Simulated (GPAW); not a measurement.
# Cost against accuracy in the optics of TiPt3

How far do the settings move the optical read-outs of TiPt3? The cell comes from an older database entry, whose edges can differ from later determinations, mostly by under a per cent.

Method: DFT, PBE, plane-wave PAW (GPAW data sets), scalar-relativistic, RPA, optical limit, in GPAW 26.7.0.

The database entry behind the starting cell is an old determination (1943), so it need not match the best structure at ambient conditions.

## 1. The structure

The structure is cubic, space group Pm-3m (No. 221). The conventional cell has a = 3.897 Å, b = 3.897 Å, c = 3.897 Å, α = 90.00°, β = 90.00°, γ = 90.00°. Nearest to Pt lie 8 Pt at 2.76 Å and 4 Ti at 2.76 Å. Nearest to Ti lie 12 Pt at 2.76 Å. Farther neighbours are not listed.

## 2. Ground state

First the ground state: is it a metal or has it a gap?

This step: DFT, PBE, plane-wave PAW (GPAW data sets), scalar-relativistic, ground state (GPAW 26.7.0).

File gs.py:

```python
from ase import Atoms
from ase.dft.bandgap import bandgap
from gpaw import GPAW, PW, FermiDirac

atoms = Atoms(['Pt', 'Pt', 'Pt', 'Ti'],
              cell=[[3.897000000000, 0.000000000000, 0.000000000000],
                    [0.000000000000, 3.897000000000, 0.000000000000],
                    [0.000000000000, 0.000000000000, 3.897000000000]],
              scaled_positions=[[0.500000000000, 0.500000000000, 0.000000000000],
                                [0.500000000000, 0.000000000000, 0.500000000000],
                                [0.000000000000, 0.500000000000, 0.500000000000],
                                [0.000000000000, 0.000000000000, 0.000000000000]],
              pbc=[True, True, True])
atoms.calc = GPAW(mode=PW(450), xc='PBE', kpts={'size': (6, 6, 6), 'gamma': True},
                  occupations=FermiDirac(0.05), maxiter=150, txt='gs.txt')
print('energy (eV)', atoms.get_potential_energy())
print('Fermi level (eV)', atoms.calc.get_fermi_level())
print('valence electrons', atoms.calc.get_number_of_electrons())
print('gap (eV)', bandgap(atoms.calc, output=None)[0])
print('direct gap (eV)', bandgap(atoms.calc, direct=True, output=None)[0])
atoms.calc.write('gs.gpw')
```

The run is started by

```bash
> OMP_NUM_THREADS=1 python gs.py
```

Numbers of over 12 decimals in the logs are rounded to 6 here.

The program printed:

```text
__  _  _
 | _ |_)|_||  |
 |__||  | ||/\| - 26.7.0

Versions:
  Python: 3.12.14
  ASE:    3.29.0
  Numpy:  2.5.5
  Scipy:  1.18.1
  Libxc:  7.0.0

Input parameters:
  mode=PW(ecut=450.000000),
  kpts=MonkhorstPack(size=(6, 6, 6), gamma=True),
  maxiter=150,
  occupations=Occupations(name='fermi-dirac', width=0.05, fixmagmom=False),
  xc=XC(name='PBE')

Diagonalizing LCAO Hamiltonian
Converting LCAO to pw mode
[...]
|        ... |               |           |
|         21 |         8.964 |     2.000 |
|         22 |         8.964 |     2.000 |
[...]
|         36 |        14.613 |     0.000 |
|        ... |               |           |
|         39 |        24.569 |     0.000 |

No gap
No difference between direct/indirect transitions

--- standard output ---
energy (eV) -29.218132
Fermi level (eV) 12.612858
valence electrons 60.0
gap (eV) 0.0
direct gap (eV) 0.0
[key lines of the parts left out:]
Converged in 11 steps
Free energy:     -29.225202
dipole moment: (-25.844399, -25.844399, -25.844399)  # |e|*Ang
```

Wall time 22 s (1 thread of Arm Neoverse V1, shared host); peak memory 0.17 GiB.

Read-outs, printed or worked out from the files:

| Property | Result |
| --- | --- |
| energy | -29.22 eV |
| Fermi energy | 12.61 eV |
| electrons | 60 |

There are states at the Fermi level within the smearing, so the occupations stay smeared and the carriers get a Drude term.

## 3. Bands for the response

At the fixed density, many empty bands are solved on the mesh of the response, since the spectrum sums over them.

This step: DFT, PBE, plane-wave PAW (GPAW data sets), scalar-relativistic, bands at fixed density (GPAW 26.7.0).

File nscf.py:

```python
from ase.dft.bandgap import bandgap
from gpaw import GPAW, FermiDirac

calc = GPAW('gs.gpw').fixed_density(kpts={'size': (10, 10, 10), 'gamma': True}, nbands=66, convergence={'bands': 60},
                                    occupations=FermiDirac(0.05), txt='nscf.txt')
print('gap (eV)', bandgap(calc, output=None)[0])
print('direct gap (eV)', bandgap(calc, direct=True, output=None)[0])
print('top band over the Fermi level (eV)', min(calc.get_eigenvalues(kpt=k)[59] for k in range(len(calc.get_ibz_k_points()))) - calc.get_fermi_level())
calc.write('full.gpw', mode='all')
```

The run is started by

```bash
> OMP_NUM_THREADS=1 python nscf.py
```

The program printed:

```text
Diagonalizing LCAO Hamiltonian
Converting LCAO to pw mode
convergence criteria:
- Maximum integral of absolute [eigenst]ate change: 4e-08 eV^2 / valence electron
maximum number of iterations: 150

SCF iterations
|iter     |      energy | eigst |  dens |
|iter:   1||             | +2.66 |       |
|iter:   2||             | +1.20 |       |
|iter:   3||             | -0.19 |       |
[...]
|iter:  10||             | -6.67 |       |
|iter:  11||             | -7.29 |       |
|iter:  12||             | -7.69c|       |
SCF steps: 12
  __  _  _
 | _ |_)|_||  |
 |__||  | ||/\| - 26.7.0

Versions:
  Python: 3.12.14
  ASE:    3.29.0
  Numpy:  2.5.5
  Scipy:  1.18.1
  Libxc:  7.0.0

Input parameters:
  mode=PW(ecut=450.000000),
  convergence={'bands': 60},
  gpts=array([20, 20, 20]),
  kpts=MonkhorstPack(size=(10, 10, 10), gamma=True),
  maxiter=150,
  nbands=66,
  occupations=Occupations(name='fermi-dirac', width=0.05, fixmagmom=False),
  parallel={},
  xc=XC(name='PBE')

--- standard output ---
gap (eV) 0.0
direct gap (eV) 0.0
top band over the Fermi level (eV) 27.039262
```

Wall time 90 s (1 thread); peak memory 0.25 GiB.

## 4. Dielectric function, RPA

Local fields let the induced charge screen the field inside the cell, which as a rule lowers ε, most along directions where the density is uneven.

This step: DFT, PBE, plane-wave PAW (GPAW data sets), scalar-relativistic, RPA, optical limit (GPAW 26.7.0).

File df.py:

```python
from gpaw.response.df import DielectricFunction

df = DielectricFunction('full.gpw', frequencies={'type': 'nonlinear', 'domega0': 0.03, 'omega2': 8},
                        ecut=30,
                        eta=0.1,
                        nbands=60,
                        rate=0.03,
                        txt='df.txt')
for direction in ['x']:
    df.get_dielectric_function(xc='RPA', direction=direction, filename=f'df_{direction}.csv')
```

The run is started by

```bash
> OMP_NUM_THREADS=1 python df.py
```

The program printed:

```text
Using integrator: PointIntegrator
NonLinearFrequencyDescriptor(from 0.000 to 89.005 eV, 530 points)
Nonperiodic BCs:  [False False False]
Using integrator: PointIntegrator
NonLinearFrequencyDescriptor(from 0.000 to 89.005 eV, 530 points)
Nonperiodic BCs:  [False False False]
Using integrator: PointIntegrator

Calculating chi0 body with:
    Ground state adapter containing:
    Number of spins: 1
    Number of kpoints: 1000
    Number of irreducible kpoints: 56
    Number of completely occupied states: 25
    Number of partially occupied states: 34

[...]
Integral kind: spectral function wings

Calculating drude chi0 with:
    Number of frequency points:530
    Plasma frequency decay rate: 0.03 eV

    Ground state adapter containing:
    Number of spins: 1
    Number of kpoints: 1000
    Number of irreducible kpoints: 56
    Number of completely occupied states: 25
    Number of partially occupied states: 34

Symmetries of q_c:
    Direct symmetries (Uq -> q): 48
    Indirect symmetries (TUq -> q): 0
In total 48 allowed symmetries.

56 groups of equivalent kpoints. 94.400000% reduction.

Integral kind: intraband
Plasma frequency:
[[1.65+0.j 0.  +0.j 0.  +0.j]
 [0.  +0.j 1.65+0.j 0.  +0.j]
 [0.  +0.j 0.  +0.j 1.65+0.j]]
```

It took 24 s on 1 thread; peak memory 0.26 GiB.

The Im ε, E ∥ x has structure finer than the step of the table below, so its rows give means over 0.5 eV, whole bins alone (the curve runs from 0.305 to 15.0 eV). Peaks (eV: height): 0.85: 33.0, 2.21: 38.3, 2.59: 39.4.

Sum at mesh points, not converged in k. Table of Im ε, E ∥ x by photon energy; means over each step:

| photon energy (eV) | Im ε, E ∥ x |
| --- | --- |
| 1.0 | 27.5 |
| 1.5 | 30.0 |
| 2.0 | 34.6 |
| 2.5 | 36.5 |
| 3.0 | 24.9 |
| 3.5 | 17.4 |
| 4.0 | 11.1 |
| 4.5 | 7.91 |
| 5.0 | 6.78 |
| 5.5 | 5.55 |
| 6.0 | 4.93 |
| 6.5 | 4.61 |
| 7.0 | 4.20 |
| 7.5 | 4.37 |
| 8.0 | 4.27 |
| 8.5 | 3.44 |
| 9.0 | 3.59 |
| 9.5 | 3.40 |
| 10.0 | 2.92 |
| 10.5 | 2.28 |
| 11.0 | 2.18 |
| 11.5 | 1.90 |
| 12.0 | 1.88 |
| 12.5 | 1.70 |
| 13.0 | 1.84 |
| 13.5 | 1.66 |
| 14.0 | 1.49 |
| 14.5 | 1.49 |

## 5. Fewer bands

Transitions reach only as high as the empty bands summed, and the bands left out also lower the static response.

df.py, as its differences from that of step 4:

```diff
@@ -5,3 +5,3 @@
                         eta=0.1,
-                        nbands=60,
+                        nbands=40,
                         rate=0.03,
```

The run is started by

```bash
> OMP_NUM_THREADS=1 python df.py
```

The program printed:

```text
Using integrator: PointIntegrator
NonLinearFrequencyDescriptor(from 0.000 to 70.275 eV, 506 points)
Nonperiodic BCs:  [False False False]
Using integrator: PointIntegrator
NonLinearFrequencyDescriptor(from 0.000 to 70.275 eV, 506 points)
Nonperiodic BCs:  [False False False]
Using integrator: PointIntegrator

Calculating chi0 body with:
    Ground state adapter containing:
    Number of spins: 1
    Number of kpoints: 1000
    Number of irreducible kpoints: 56
    Number of completely occupied states: 25
    Number of partially occupied states: 34

[...]
Integral kind: spectral function wings

Calculating drude chi0 with:
    Number of frequency points:506
    Plasma frequency decay rate: 0.03 eV

    Ground state adapter containing:
    Number of spins: 1
    Number of kpoints: 1000
    Number of irreducible kpoints: 56
    Number of completely occupied states: 25
    Number of partially occupied states: 34

Symmetries of q_c:
    Direct symmetries (Uq -> q): 48
    Indirect symmetries (TUq -> q): 0
In total 48 allowed symmetries.

56 groups of equivalent kpoints. 94.400000% reduction.

Integral kind: intraband
Plasma frequency:
[[1.65+0.j 0.  +0.j 0.  +0.j]
 [0.  +0.j 1.65+0.j 0.  +0.j]
 [0.  +0.j 0.  +0.j 1.65+0.j]]
```

The job ended after 14 s (1 thread; peak memory 0.26 GiB).

The runs together. Table of Im ε by photon energy; read off at these points:

| photon energy (eV) | base run | fewer bands |
| --- | --- | --- |
| 0.50 | 20.3 | 20.3 |
| 0.85 | 32.9 | 32.9 |
| 1.00 | 25.9 | 26.0 |
| 1.38 | 31.8 | 31.8 |
| 1.50 | 30.9 | 30.9 |
| 2.00 | 34.1 | 34.1 |
| 2.21 | 38.2 | 38.2 |
| 2.50 | 36.8 | 36.7 |
| 2.59 | 39.4 | 39.2 |
| 3.00 | 23.2 | 23.2 |
| 3.50 | 19.1 | 19.1 |
| 4.00 | 11.0 | 11.1 |
| 4.50 | 7.37 | 7.49 |
| 5.00 | 6.74 | 6.88 |
| 5.50 | 5.54 | 5.66 |
| 6.00 | 4.95 | 5.03 |
| 6.50 | 4.61 | 4.68 |
| 7.00 | 4.21 | 4.29 |
| 7.50 | 4.59 | 4.63 |
| 8.00 | 4.35 | 4.41 |
| 8.50 | 3.14 | 3.15 |
| 9.00 | 3.71 | 3.68 |
| 9.50 | 3.34 | 3.30 |
| 10.00 | 3.02 | 2.95 |
| 10.50 | 2.13 | 2.02 |
| 11.00 | 2.22 | 2.05 |
| 11.50 | 1.92 | 1.67 |
| 12.00 | 1.98 | - |
| 12.50 | 1.64 | - |
| 13.00 | 1.83 | - |
| 13.50 | 1.66 | - |
| 14.00 | 1.42 | - |
| 14.50 | 1.51 | - |

## 6. Tetrahedron sum

Tetrahedron integration interpolates energies linearly between mesh points.

df.py, as its differences from that of step 5:

```diff
@@ -5,3 +5,4 @@
                         eta=0.1,
-                        nbands=40,
+                        nbands=60,
+                        integrationmode='tetrahedron integration',
                         rate=0.03,
```

The run is started by

```bash
> OMP_NUM_THREADS=1 python df.py
```

The program printed:

```text
Using integrator: TetrahedronIntegrator
NonLinearFrequencyDescriptor(from 0.000 to 89.005 eV, 530 points)
Nonperiodic BCs:  [False False False]
Using integrator: TetrahedronIntegrator
NonLinearFrequencyDescriptor(from 0.000 to 89.005 eV, 530 points)
Nonperiodic BCs:  [False False False]
Using integrator: TetrahedronIntegrator

Calculating chi0 body with:
    Ground state adapter containing:
    Number of spins: 1
    Number of kpoints: 1000
    Number of irreducible kpoints: 56
    Number of completely occupied states: 25
    Number of partially occupied states: 34

[...]
In total 48 allowed symmetries.

56 groups of equivalent kpoints. 94.400000% reduction.

Calculating drude chi0 with:
    Number of frequency points:530
    Plasma frequency decay rate: 0.03 eV

    Ground state adapter containing:
    Number of spins: 1
    Number of kpoints: 1000
    Number of irreducible kpoints: 56
    Number of completely occupied states: 25
    Number of partially occupied states: 34

Symmetries of q_c:
    Direct symmetries (Uq -> q): 48
    Indirect symmetries (TUq -> q): 0
In total 48 allowed symmetries.

56 groups of equivalent kpoints. 94.400000% reduction.

Plasma frequency:
[[2.1+0.j 0. -0.j 0. +0.j]
 [0. +0.j 2.1+0.j 0. +0.j]
 [0. +0.j 0. +0.j 2.1+0.j]]
```

Run time: 29 s. Hardware: 1 thread; peak memory 0.28 GiB.

The tetrahedron sum gives smoother curves; where it departs from the point sum, at least one of the two isn't converged on this mesh.

The Im ε has structure finer than the step of the table below, so its rows give means over 0.5 eV, whole bins alone (the curve runs from 0.305 to 15.0 eV). Peaks (eV: height): base run 0.85: 33.0, 2.21: 38.3, 2.59: 39.4; tetrahedron sum 2.59: 39.2.

The runs together. Table of Im ε by photon energy; means over each step:

| photon energy (eV) | base run | tetrahedron sum |
| --- | --- | --- |
| 1.0 | 27.5 | 32.2 |
| 1.5 | 30.0 | 29.9 |
| 2.0 | 34.6 | 35.2 |
| 2.5 | 36.5 | 37.0 |
| 3.0 | 24.9 | 25.8 |
| 3.5 | 17.4 | 17.5 |
| 4.0 | 11.1 | 11.1 |
| 4.5 | 7.91 | 8.31 |
| 5.0 | 6.78 | 6.71 |
| 5.5 | 5.55 | 5.77 |
| 6.0 | 4.93 | 4.91 |
| 6.5 | 4.61 | 4.43 |
| 7.0 | 4.20 | 4.26 |
| 7.5 | 4.37 | 4.24 |
| 8.0 | 4.27 | 4.17 |
| 8.5 | 3.44 | 3.63 |
| 9.0 | 3.59 | 3.42 |
| 9.5 | 3.40 | 3.48 |
| 10.0 | 2.92 | 2.98 |
| 10.5 | 2.28 | 2.45 |
| 11.0 | 2.18 | 2.16 |
| 11.5 | 1.90 | 1.93 |
| 12.0 | 1.88 | 1.84 |
| 12.5 | 1.70 | 1.79 |
| 13.0 | 1.84 | 1.82 |
| 13.5 | 1.66 | 1.68 |
| 14.0 | 1.49 | 1.57 |
| 14.5 | 1.49 | 1.46 |

## 7. Outcome

The carriers' damping of 0.03 eV is typed, not computed; it shapes the response at the lowest energies. Spin-orbit coupling is left out although heavy atoms are present. In this version of GPAW the matrix elements of the optical limit are incomplete, which can lower ε − 1 by up to a tenth where first-row anions or d states rule, and shift it by more in d metals. GPAW's carrier term has the form −ωp²/(ω + i·rate)², which damps like twice the rate and fails at low energy, so the curves leave the lowest energies out. In the base run the sum runs over mesh points 0.16 Å⁻¹ apart with no interpolation, so peaks are partly noise of the mesh, and the Drude plasma energy, a sum over the Fermi surface, isn't converged.

[Machine, clock and banner lines and Python warnings are left out of the logs.]

[Logs are printed without paths, hosts, clocks, repeated set-up lines and the standing remarks that a program may print on its own settings, such as how far it seeks lower states.]

[Hosts, paths, dates, database ids (printed as entryN), source tags and the programs' standing remarks are cut or masked in the printed files.]
